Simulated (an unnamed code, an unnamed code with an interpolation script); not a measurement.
**G0W0 band structure of Cs2HfF6 (P-3m1)**

G0W0 gives levels on a mesh alone; what do the bands of Cs2HfF6 (P-3m1) look like between the points?

Calculated with the unnamed code; LDA, Wannier functions and G0W0, plane waves, PAW.

Most raw output is cut from this account.

### Step 1. The structure

Symmetry: P-3m1, No. 164, trigonal system. The conventional cell has a = 6.390 Å, b = 6.390 Å, c = 5.000 Å, α = 90.00°, β = 90.00°, γ = 120.00°. Nearest to Cs lie 12 F at 3.13 to 3.24 Å. Nearest to Hf lie 6 F at 2.03 Å. F has 1 Hf at 2.03 Å and 4 Cs at 3.13 to 3.24 Å nearest. Farther neighbours and most contacts between anions are not listed.

The cell and positions come from the Crystallography Open Database and are kept as given unless a step says otherwise. Spin-orbit coupling is left out unless a step names it.

### Step 2. LDA bands

Levels along a band path, at the cheap level, show where the edges lie and whether the meshes to come will hold them.

This step: DFT, LDA, plane waves, PAW; PAW set soft_1.

The input, input.yaml:

```yaml
crystal:
  lattice:
    - [6.39, 0.0, 0.0]
    - [-3.195, 5.5339023302, 0.0]
    - [0.0, 0.0, 5.0]
  atoms:
    - { symbol: Cs, position: [0.3333333333, 0.6666666667, 0.692] }
    - { symbol: Cs, position: [0.6666666667, 0.3333333333, 0.308] }
    - { symbol: Hf, position: [0.0, 0.0, 0.0] }
    - { symbol: F, position: [0.16, 0.84, 0.198] }
    - { symbol: F, position: [0.16, 0.32, 0.198] }
    - { symbol: F, position: [0.68, 0.84, 0.198] }
    - { symbol: F, position: [0.84, 0.16, 0.802] }
    - { symbol: F, position: [0.32, 0.16, 0.802] }
    - { symbol: F, position: [0.84, 0.68, 0.802] }
kpoints:
  mp_grid: { grid: [6, 6, 4] }
  band_path:
    path:
      - [[0.0, 0.0, 0.0], [0.5, 0.0, 0.0], [0.33333333, 0.33333333, 0.0], [0.0, 0.0, 0.0], [0.0, 0.0, 0.5], [0.5, 0.0, 0.5], [0.33333333, 0.33333333, 0.5], [0.0, 0.0, 0.5]]
      - [[0.5, 0.0, 0.5], [0.5, 0.0, 0.0]]
      - [[0.33333333, 0.33333333, 0.5], [0.33333333, 0.33333333, 0.0]]
    npoints: 10
hamiltonian:
  xc: lda
  pseudopotentials: { kind: paw, paw: { folder: soft_1 }, xc_functional: pbe }
scf:
  occupations: { method: fermi_dirac, width: 0.02 }
  n_extra_bands: 94
output:
  eigenvalues: true
  forces: true
  stress: true
  fatbands: true
  write_density: true
  write_potential: true
  elf: true
  volumetric_format: npy
```

Launch:

```console
> dft run input.yaml --threads 2 --pin off --max-ram 92160MiB --backend cuda --events-out ev --progress --plain --runs-dir out --devices 1 --max-vram 13GiB
```

It took 21 s on 1 × NVIDIA H100 80GB HBM3 (shared by 6 runs) with 2 threads of AMD EPYC 7R13 (Zen 3), shared host; peak memory 1.2 GiB; 33 s of CPU time.

Numbers from this step:

```yaml
pressure: -4.619 GPa
filled_bands: 43
gap: 6.382 eV
valence_top_at: k = (0.100, 0.100, 0.000)
conduction_bottom_at: Γ
least_direct_gap: 6.405 eV
```

The gap is indirect, with the least direct gap 0.02 eV higher. The pressure of -5 GPa says that this functional would shrink the cell; it is kept.

Electrostatic potential energy in the ac plane at fractional y = 0.320, with atoms of Cs and F within 0.2 Å of it. With pseudopotentials it is smooth inside the atoms' cores, unlike the true potential.

Ten even steps from '0' (-19 eV) to '9' (11 eV), each cell a mean:
```
999999999999999999
999999999999999999
999999999999999999
999999999999999999
999999999999999999
999999999988788999
999999999754357899
999999998510014789
999999997200001689
972159987200101589
930008997300002689
930018998520014799
972169999864457899
999899999988889999
```
Columns run along a (6.4 Å; values clipped at the 3rd and 97th percentile), rows up along c (5.0 Å). Atoms in or near the plane, at fractional coordinates: Cs at (0.67, 0.31), F at (0.16, 0.20).

Valence density in the ac plane at fractional y = 0.320, with atoms of Cs and F within 0.2 Å of it. It is the smooth field of the valence electrons, not physical close to the nuclei.

Values in units of 1e0 e/Å³, 8 rows by 16 columns, each cell a mean:
```
0.1 0.1 0.1 0.1 0.1 0.1 0.2 0.1 0.1 0.0 0.0 0.0 0.0 0.1 0.2 0.2
0.2 0.1 0.0 0.0 0.1 0.2 0.4 0.3 0.1 0.0 0.0 0.0 0.1 0.2 0.3 0.3
0.1 0.0 0.0 0.0 0.1 0.1 0.1 0.1 0.1 0.0 0.0 0.0 0.1 0.1 0.1 0.1
0.0 0.0 0.0 0.0 0.0 0.0 0.0 0.1 0.1 0.3 0.5 0.4 0.2 0.1 0.0 0.0
0.0 0.1 0.2 0.2 0.1 0.0 0.0 0.2 0.6 1.0 0.9 0.9 0.9 0.4 0.1 0.0
0.2 1.4 4.4 3.3 0.7 0.1 0.1 0.2 0.8 1.0 0.0 0.4 1.1 0.6 0.1 0.1
0.4 2.7 9.5 7.0 1.2 0.2 0.1 0.1 0.5 0.9 1.0 1.0 0.8 0.3 0.1 0.1
0.1 0.5 1.1 0.9 0.3 0.1 0.0 0.1 0.1 0.2 0.3 0.2 0.1 0.1 0.0 0.1
```
Columns run along a (6.4 Å), rows up along c (5.0 Å). Atoms in or near the plane, at fractional coordinates: Cs at (0.67, 0.31), F at (0.16, 0.20).

### Step 3. Wannier functions (Cs:6s F:2p Hf:5d) on 12×12×8

Localised functions give a small Hamiltonian that interpolates between mesh points at no cost.

This step: maximally localised Wannier functions, LDA, plane waves, PAW; PAW set soft_1.

input.yaml, the sections that differ from step 2:

```yaml
kpoints:
  mp_grid: { grid: [6, 6, 4] }
scf:
  occupations: { method: fixed }
  n_extra_bands: 94
output:
  wannier:
    kmesh: [12, 12, 8]
    projections:
      - { species: Cs, l: s, shell: 6 }
      - { species: F, l: p, shell: 2 }
      - { species: Hf, l: d, shell: 5 }
    minimise: true
    write_hr: true
    seedname: w
    conv_tol: 1.0e-06
    max_iter: 20000
    stability_check: false
    disentanglement:
      window: [-0.63, 16.23]
      frozen_window: [-0.63, 10.84]
      conv_tol: 1.0e-08
# crystal, hamiltonian: as in step 2
```

Elapsed: 2.5 min, on 1 × NVIDIA H100 80GB HBM3 (shared by 6 runs) with 2 threads; peak memory 4 GiB.

Numbers from this step:

| Property | Result |
| --- | --- |
| gauge-invariant spread | 49.71 Å² |
| diagonal spread | 0.3094 Å² |
| off-diagonal spread | 2.154 Å² |
| total spread | 52.18 Å² |
| least projectability | 1.87e-6 |
| localisation steps | 124 |
| disentanglement steps | 8095 |
| r.m.s. interpolation error | 1.50e-4 eV |
| r.m.s. error near the gap | 1.61e-4 eV |

Near the gap the model misses directly solved bands by 0.2 meV r.m.s. and by 5 meV at most in the window tested. This tests the starting bands, not the corrections carried with them.

Wannier functions, by row:

| function | x (Å) | y (Å) | z (Å) | spread (Å²) | nearest atom | distance (Å) |
| --- | --- | --- | --- | --- | --- | --- |
| 1 | 3.177 | 5.544 | 2.98 | 9.654 | Hf3 | 2.02 |
| 2 | 3.178 | 1.855 | 1.572 | 10.21 | Cs2 | 0.038 |
| 3 | -1.583 | 4.603 | 1.111 | 1.369 | F4 | 0.151 |
| 4 | -1.673 | 4.655 | 1.005 | 1.233 | F4 | 0.02 |
| 5 | -1.604 | 4.615 | 0.89 | 1.012 | F4 | 0.12 |
| 6 | 0 | 1.861 | 1.111 | 1.369 | F5 | 0.151 |
| 7 | 0 | 1.758 | 1.005 | 1.234 | F5 | 0.02 |
| 8 | 0 | 1.837 | 0.89 | 1.012 | F5 | 0.12 |
| 9 | 1.583 | 4.603 | 1.111 | 1.369 | F6 | 0.151 |
| 10 | 1.673 | 4.655 | 1.005 | 1.234 | F6 | 0.02 |
| 11 | 1.604 | 4.615 | 0.89 | 1.012 | F6 | 0.12 |
| 12 | 4.799 | 0.918 | 4.117 | 1.043 | F7 | 0.126 |
| 13 | 4.864 | 0.881 | 3.993 | 1.271 | F7 | 0.019 |
| 14 | 4.776 | 0.932 | 3.886 | 1.357 | F7 | 0.155 |
| 15 | 1.591 | 0.918 | 4.117 | 1.042 | F8 | 0.125 |
| 16 | 1.526 | 0.881 | 3.993 | 1.271 | F8 | 0.019 |
| 17 | 1.614 | 0.932 | 3.887 | 1.355 | F8 | 0.154 |
| 18 | 3.195 | 3.671 | 3.887 | 1.355 | F9 | 0.154 |
| 19 | 3.195 | 3.772 | 3.993 | 1.271 | F9 | 0.019 |
| 20 | 3.195 | 3.697 | 4.117 | 1.042 | F9 | 0.125 |
| 21 | -0.001 | -0.001 | 0.042 | 2.213 | Hf3 | 0.042 |
| 22 | 0.001 | -0.003 | -0.009 | 2.031 | Hf3 | 0.009 |
| 23 | 0 | 0.004 | -0.009 | 2.037 | Hf3 | 0.01 |
| 24 | 0 | -0.003 | 0.01 | 2.088 | Hf3 | 0.01 |
| 25 | 0 | 0.003 | 0.01 | 2.094 | Hf3 | 0.01 |

Frozen up to 8.98 eV; above it the model need not follow the bands. Electronic bands along the path, in eV, zero at the valence-band top:

```csv
point,band 40,band 41,band 42,band 43,band 44,band 45,band 46,band 47
Γ,-0.07,-0.07,-0.04,-0.02,6.38,7.34,7.34,7.76
halfway,-0.18,-0.08,-0.06,-0.01,6.59,7.41,7.47,8.16
M,-0.15,-0.15,-0.11,-0.11,6.73,7.49,7.60,9.10
halfway,-0.20,-0.13,-0.11,-0.10,6.73,7.51,7.59,9.12
K,-0.24,-0.12,-0.12,-0.11,6.74,7.56,7.56,9.15
halfway,-0.18,-0.10,-0.08,-0.02,6.63,7.44,7.49,8.30
Γ,-0.07,-0.07,-0.04,-0.02,6.38,7.34,7.34,7.76
halfway,-0.17,-0.08,-0.08,-0.06,6.75,7.39,7.39,8.16
A,-0.16,-0.13,-0.13,-0.10,7.13,7.44,7.44,8.70
halfway,-0.18,-0.14,-0.13,-0.07,7.17,7.46,7.51,8.83
L,-0.21,-0.18,-0.15,-0.04,7.21,7.49,7.56,9.16
halfway,-0.20,-0.16,-0.14,-0.06,7.23,7.50,7.56,9.27
H,-0.24,-0.11,-0.11,-0.11,7.24,7.53,7.53,9.42
halfway,-0.18,-0.15,-0.10,-0.09,7.18,7.47,7.52,8.89
A,-0.16,-0.13,-0.13,-0.10,7.13,7.44,7.44,8.70
jump to L,-0.21,-0.18,-0.15,-0.04,7.21,7.49,7.56,9.16
halfway,-0.23,-0.11,-0.08,-0.07,6.94,7.49,7.58,8.97
M,-0.15,-0.15,-0.11,-0.11,6.73,7.49,7.60,9.10
jump to H,-0.24,-0.11,-0.11,-0.11,7.24,7.53,7.53,9.42
halfway,-0.25,-0.12,-0.10,-0.10,6.96,7.55,7.55,9.21
K,-0.24,-0.12,-0.12,-0.11,6.74,7.56,7.56,9.15
```

The same for Kohn-Sham, solved directly:

```
point  band 40  band 41  band 42  band 43  band 44  band 45  band 46  band 47
    Γ    -0.07    -0.07    -0.04    -0.02     6.38     7.34     7.34     7.76
    M    -0.15    -0.15    -0.11    -0.11     6.73     7.49     7.60     9.06
    K    -0.24    -0.12    -0.12    -0.11     6.74     7.56     7.56     9.02
    Γ    -0.07    -0.07    -0.04    -0.02     6.38     7.34     7.34     7.76
    A    -0.16    -0.13    -0.13    -0.10     7.13     7.44     7.44     8.70
    L    -0.21    -0.18    -0.15    -0.04     7.22     7.49     7.56     9.07
    H    -0.24    -0.11    -0.11    -0.11     7.24     7.53     7.53     9.34
    A    -0.16    -0.13    -0.13    -0.10     7.13     7.44     7.44     8.70
    L    -0.21    -0.18    -0.15    -0.04     7.22     7.49     7.56     9.07
    M    -0.15    -0.15    -0.11    -0.11     6.73     7.49     7.60     9.06
    H    -0.24    -0.11    -0.11    -0.11     7.24     7.53     7.53     9.34
    K    -0.24    -0.12    -0.12    -0.11     6.74     7.56     7.56     9.02
```

### Step 4. G0W0 at every point of the mesh: 6×6×4 mesh, 737 empty bands, screening to 150 eV, PAW set soft_1 files

Now the one-shot GW correction: screening in the RPA, then the self-energy of the levels asked for.

This step: G0W0 on LDA, plane waves, PAW; PAW set soft_1.

input.yaml, the sections that differ from step 3:

```yaml
scf:
  occupations: { method: fixed }
gw:
  n_empty_bands: 737
  ecut_chi: 150.0
  qp_bands: [v18, c4]
  screening: { model: contour_deformation }
# crystal, kpoints, hamiltonian: as in step 3
# output: removed
```

It took 11 min on 1 × NVIDIA H100 80GB HBM3 (shared by 6 runs) with 2 threads; peak memory 3.3 GiB.

This step gave:

| Quantity | Value |
| --- | --- |
| bands summed | 780 |
| RPA ε∞ on this mesh (eigenvalues) | 2.184, 2.321, 2.321 |
| plane waves in the screening matrix | 729 |
| q-points in the mesh | 144 |
| G0W0 gap on the mesh | 10.07 eV |
| k of the valence top | 0, 0.1667, 0 |
| k of the conduction bottom | 0, 0, 0 |
| starting gap on the mesh | 6.384 eV |
| Z at the valence top | 0.7750 |
| Z at the conduction bottom | 0.8562 |
| least direct G0W0 gap on the computed points | 10.10 eV |

The gap on the mesh goes from 6.38 eV to 10.07 eV, a correction of +3.68 eV. Between the two edge states, bare exchange in place of the xc potential would open the gap by 12.75 eV, and correlation takes back 9.07 eV.

### Step 5. Interpolating the corrections

A script adds the corrections, carried to the Wannier functions and back, to the LDA levels, along the path and on a 13×13×13 mesh.

```
G0W0 gap over the zone     : 10.07 eV
conduction bottom at       : Γ
starting gap over the zone : 6.382 eV
least direct G0W0 gap      : 10.10 eV
G0W0 gap on the mesh       : 10.07 eV
valence width, start       : 2.334 eV
valence width, G0W0        : 2.449 eV
gap by a rigid shift       : 10.07 eV
```

Levels solved directly plus the interpolated quasiparticle correction. Limits: finite bands, cutoff and mesh; no spin-orbit coupling. The quasiparticle bands at the labelled points (eV, zero at the valence-band top of each set):

```
    point  band 40  band 41  band 42  band 43  band 44  band 45  band 46
        Γ    -0.08    -0.08    -0.04    -0.04    10.07    11.37    11.37
  halfway    -0.21    -0.10    -0.08    -0.01    10.41    11.47    11.55
        M    -0.17    -0.17    -0.13    -0.12    10.65    11.58    11.74
  halfway    -0.23    -0.15    -0.13    -0.12    10.65    11.62    11.73
        K    -0.27    -0.13    -0.13    -0.13    10.66    11.70    11.70
  halfway    -0.21    -0.11    -0.10    -0.02    10.48    11.51    11.58
        Γ    -0.08    -0.08    -0.04    -0.04    10.07    11.37    11.37
  halfway    -0.20    -0.09    -0.09    -0.08    10.60    11.45    11.45
        A    -0.19    -0.15    -0.15    -0.12    11.18    11.52    11.52
  halfway    -0.21    -0.16    -0.16    -0.08    11.23    11.54    11.61
        L    -0.24    -0.20    -0.18    -0.05    11.29    11.59    11.68
  halfway    -0.23    -0.19    -0.16    -0.07    11.32    11.61    11.68
        H    -0.28    -0.14    -0.13    -0.13    11.34    11.65    11.65
  halfway    -0.21    -0.18    -0.12    -0.10    11.25    11.55    11.63
        A    -0.19    -0.15    -0.15    -0.12    11.18    11.52    11.52
jump to L    -0.24    -0.20    -0.18    -0.05    11.29    11.59    11.68
  halfway    -0.27    -0.14    -0.10    -0.09    10.92    11.60    11.71
        M    -0.17    -0.17    -0.13    -0.12    10.65    11.58    11.74
jump to H    -0.28    -0.14    -0.13    -0.13    11.34    11.65    11.65
  halfway    -0.28    -0.15    -0.11    -0.11    10.95    11.68    11.68
        K    -0.27    -0.13    -0.13    -0.13    10.66    11.70    11.70
```

The same for LDA:

```csv
point,band 40,band 41,band 42,band 43,band 44,band 45,band 46
Γ,-0.07,-0.07,-0.04,-0.02,6.38,7.34,7.34
M,-0.15,-0.15,-0.11,-0.11,6.73,7.49,7.60
K,-0.24,-0.12,-0.12,-0.11,6.74,7.56,7.56
Γ,-0.07,-0.07,-0.04,-0.02,6.38,7.34,7.34
A,-0.16,-0.13,-0.13,-0.10,7.13,7.44,7.44
L,-0.21,-0.18,-0.15,-0.04,7.22,7.49,7.56
H,-0.24,-0.11,-0.11,-0.11,7.24,7.53,7.53
A,-0.16,-0.13,-0.13,-0.10,7.13,7.44,7.44
L,-0.21,-0.18,-0.15,-0.04,7.22,7.49,7.56
M,-0.15,-0.15,-0.11,-0.11,6.73,7.49,7.60
H,-0.24,-0.11,-0.11,-0.11,7.24,7.53,7.53
K,-0.24,-0.12,-0.12,-0.11,6.74,7.56,7.56
```

Minima of the lowest conduction band, from levels solved directly at the displaced points, plus the interpolated correction; masses are left empty at degenerate points, on flat bands and where the interpolated correction rules the curvature; G0W0 masses are rough. Conduction valleys, by row:

```csv
point,k (reciprocal lattice),valleys in the zone,G0W0 level above the valence top (eV),LDA level above the valence top (eV),G0W0 principal masses (m_e),LDA principal masses (m_e)
Γ,0.000 0.000 0.000,1,10.07,6.382,0.530 0.614 0.624,0.816 0.999 1.000
```

Second differences of levels solved directly at the displaced points, plus the interpolated correction, at the quasiparticle band edges; no spin-orbit coupling; left empty where the band is flat or the interpolated correction rules the curvature. Effective masses, by row:

| carrier | point | Cartesian direction | band | LDA mass (m_e) | G0W0 mass (m_e) |
| --- | --- | --- | --- | --- | --- |
| hole | -0.190 0.190 -0.033 | 100 | 43 | 3.416 | 3.039 |
| hole | -0.190 0.190 -0.033 | 010 | 43 | 9.76 | 7.24 |
| hole | -0.190 0.190 -0.033 | 001 | 43 | 2.465 | 2.189 |
| hole | -0.190 0.190 -0.033 | 111 | 43 | 7.119 | 5.675 |

Corrections by starting level (eV, on the run's own energy scale, so only their differences matter):

```
start  correction
-2.33       −1.92
-2.19       −1.89
-1.87       −1.92
-1.54       −1.90
-1.36       −1.89
-1.03       −1.92
-0.85       −1.91
-0.69       −1.90
-0.49       −1.88
-0.29       −1.88
-0.18       −1.86
-0.11       −1.84
-0.06       −1.84
-0.04       −1.83
 6.38       +1.85
 6.97       +2.16
 7.53       +2.28
 8.97       +1.72
```

### Step 6. LDA+SOC bands, for comparison

The many-body steps leave out spin-orbit coupling, so its effect is taken from a two-component run, with twice the bands.

This step: DFT, LDA with spin-orbit coupling, plane waves, PAW; PAW set soft_1.

Edit input.yaml of step 4 so:

```diff
@@ -17,11 +17,20 @@
   mp_grid: { grid: [6, 6, 4] }
+  band_path:
+    path:
+      - [[0.0, 0.0, 0.0], [0.5, 0.0, 0.0], [0.33333333, 0.33333333, 0.0], [0.0, 0.0, 0.0], [0.0, 0.0, 0.5], [0.5, 0.0, 0.5], [0.33333333, 0.33333333, 0.5], [0.0, 0.0, 0.5]]
+      - [[0.5, 0.0, 0.5], [0.5, 0.0, 0.0]]
+      - [[0.33333333, 0.33333333, 0.5], [0.33333333, 0.33333333, 0.0]]
+    npoints: 10
 hamiltonian:
   xc: lda
-  pseudopotentials: { kind: paw, paw: { folder: soft_1 }, xc_functional: pbe }
+  pseudopotentials: { kind: paw_fr, paw: { folder: soft_1 }, xc_functional: pbe }
 scf:
-  occupations: { method: fixed }
-gw:
-  n_empty_bands: 737
-  ecut_chi: 150.0
-  qp_bands: [v18, c4]
-  screening: { model: contour_deformation }
+  occupations: { method: fermi_dirac, width: 0.02 }
+  n_extra_bands: 14
+magnetization:
+  noncollinear: true
+  spin_orbit: true
+output:
+  eigenvalues: true
+  forces: true
+  stress: true
```

Elapsed: 19 s, on 1 × NVIDIA H100 80GB HBM3 (shared by 6 runs) with 2 threads; peak memory 2.1 GiB; 31 s of CPU time.

Numbers from this step:

* pressure: -4.665 GPa
* filled bands: 86
* gap: 6.346 eV
* valence top at: k = (0.100, 0.100, 0.000)
* conduction bottom at: Γ
* least direct gap: 6.372 eV

The gap stands −0.04 eV against LDA.

### Step 7. Outcome

```
LDA gap                             : 6.38 eV
G0W0 gap over the zone              : 10.07 eV, indirect
least direct G0W0 gap, in the model : 10.10 eV
with the spin-orbit change          : 10.03 eV
GW settings                         : 6×6×4 mesh, 737 empty bands, screening to 150 eV, PAW set soft_1 files
known limits                        : not at the basis limit; no spin-orbit coupling
```

What this shows: The Wannier model follows the LDA bands to under 1 meV r.m.s. near the gap. The G0W0 gap over the zone is 10.07 eV, indirect, from k = (-0.190, 0.190, -0.033) to Γ; on the mesh alone it is 10.07 eV, nearly the same. The valence width in the model goes from 2.33 eV to 2.45 eV. LDA+SOC gives a gap of 6.35 eV on the same path, a spin-orbit change of −0.04 eV that would bring the G0W0 gap to 10.03 eV. Bands and cutoff are finite, so the gap is not at the basis limit. The miss can reach some tenths of an eV and take either sign; the mesh is an error of its own. Above the frozen window of the model the interpolated levels need not meet the computed ones, even at points of the mesh.

[Paths, hosts, dates, memory and timing lines, banners, echoed tables and standing remarks are left out of the program output.]

[Logs are printed without paths, hosts, clocks, repeated set-up lines and the standing remarks that a program may print on its own settings, such as how far it seeks lower states.]

[Runs of the session that timed out or met a known fault of the program may be left out.]

[Hosts, paths, dates, database ids (printed as entryN), source tags and the programs' standing remarks are cut or masked in the printed files.]
